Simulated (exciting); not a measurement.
Consider Y2CN2O2, space group P-3m1.

```xyz
7
Lattice="3.6990 0.0000 0.0000 -1.8495 3.2034 0.0000 0.0000 0.0000 8.1689" Properties=species:S:1:pos:R:3 pbc="T T T"
Y     1.8495    1.0678    2.6343
Y     0.0000    2.1356    5.5346
O     1.8495    1.0678    4.9286
O     0.0000    2.1356    3.2403
N     0.0000    0.0000    6.9423
N     0.0000    0.0000    1.2266
C     0.0000    0.0000    0.0000
```

Absorber: atom 3, with 3 Y at 2.22 Å and 1 Y at 2.29 Å (distorted tetrahedral, site symmetry 3m). Method: exciting, all-electron LAPW+lo, LDA, exchange and screened direct term (singlet BSE), 4×4×2 shifted k points, 44 conduction bands, |G+q| up to 3 bohr⁻¹, full RPA screening with nempty = 73, Lorentzian half width 0.45 eV.

What does the O K spectrum look like, and is there a bound core exciton?

Bound core exciton? Yes on this mesh: the first bright state (over 5 % of the brightest) lies at -0.80 eV from the Kohn–Sham onset and at -1.03 eV from the lowest bare transition of its own mesh. Maxima (height): -0.7 eV (1.00), 1.8 eV (0.60), 3.4 eV (0.62), 6.1 eV (0.36), 8.7 eV (0.36), 9.9 eV (0.34) and 12.1 eV (0.35); 1 lower ones aren't listed.

Energy from the Kohn–Sham onset, core level to the lowest empty state found on the meshes used; Im ε in relative units:

| E (eV) | Im ε |
| --- | --- |
| -5.0 | 0.02 |
| -4.5 | 0.03 |
| -4.0 | 0.03 |
| -3.5 | 0.04 |
| -3.0 | 0.06 |
| -2.5 | 0.09 |
| -2.0 | 0.14 |
| -1.5 | 0.30 |
| -1.0 | 0.77 |
| -0.5 | 0.94 |
| 0.0 | 0.65 |
| 0.5 | 0.53 |
| 1.0 | 0.54 |
| 1.5 | 0.58 |
| 2.0 | 0.59 |
| 2.5 | 0.54 |
| 3.0 | 0.57 |
| 3.5 | 0.61 |
| 4.0 | 0.54 |
| 4.5 | 0.45 |
| 5.0 | 0.36 |
| 5.5 | 0.32 |
| 6.0 | 0.35 |
| 6.5 | 0.33 |
| 7.0 | 0.27 |
| 7.5 | 0.25 |
| 8.0 | 0.29 |
| 8.5 | 0.34 |
| 9.0 | 0.34 |
| 9.5 | 0.32 |
| 10.0 | 0.34 |
| 10.5 | 0.30 |
| 11.0 | 0.30 |
| 11.5 | 0.32 |
| 12.0 | 0.35 |
| 12.5 | 0.31 |
| 13.0 | 0.23 |
| 13.5 | 0.21 |
| 14.0 | 0.21 |
| 14.5 | 0.19 |
| 15.0 | 0.16 |
| 15.5 | 0.14 |
| 16.0 | 0.14 |
| 16.5 | 0.16 |
| 17.0 | 0.19 |
| 17.5 | 0.19 |
| 18.0 | 0.18 |
| 18.5 | 0.17 |
| 19.0 | 0.18 |
| 19.5 | 0.15 |
| 20.0 | 0.14 |
| 20.5 | 0.13 |

With 32 k points the binding energies are rough, and fine structure above the first lines is partly noise of the mesh. The kernel cutoff is low for a compact core orbital, so the effect of exchange is a lower bound. The zero comes from the unshifted 5×5×2 ground-state mesh; it is exact only where the band minimum lies on that mesh. The Kohn–Sham onset, 503 eV, is no photon energy: the scale needs a rigid shift. Bands and screening come from semilocal DFT, whose small gap overscreens. Vibrations and energy-dependent lifetimes are left out. The structure is a Materials Project entry, computed there, and may be a hypothetical form.

Measured cost of this study's runs, whether or not they are used above (exciting, LDA, LAPW, Y2CN2O2, 7 atoms), all on 4 MPI ranks of Arm Neoverse V2, shared host:

| run | k-mesh | empty bands | runs | wall time |
| --- | --- | --- | --- | --- |
| SCF | 5×5×2 | – | 2 | 9.6 to 11 min each |
| core-level BSE | 4×4×2 | 44 | 1 | 21 min |

Each time is that of one step. Some steps read the files of earlier runs, which need not all be listed here.

[Banner, clock and machine lines of the logs are left out without a mark of their own.]

[Logs are printed without paths, hosts, clocks, repeated set-up lines and the standing remarks that a program may print on its own settings, such as how far it seeks lower states.]

[Hosts, paths, dates, database ids (printed as entryN), source tags and the programs' standing remarks are cut or masked in the printed files.]
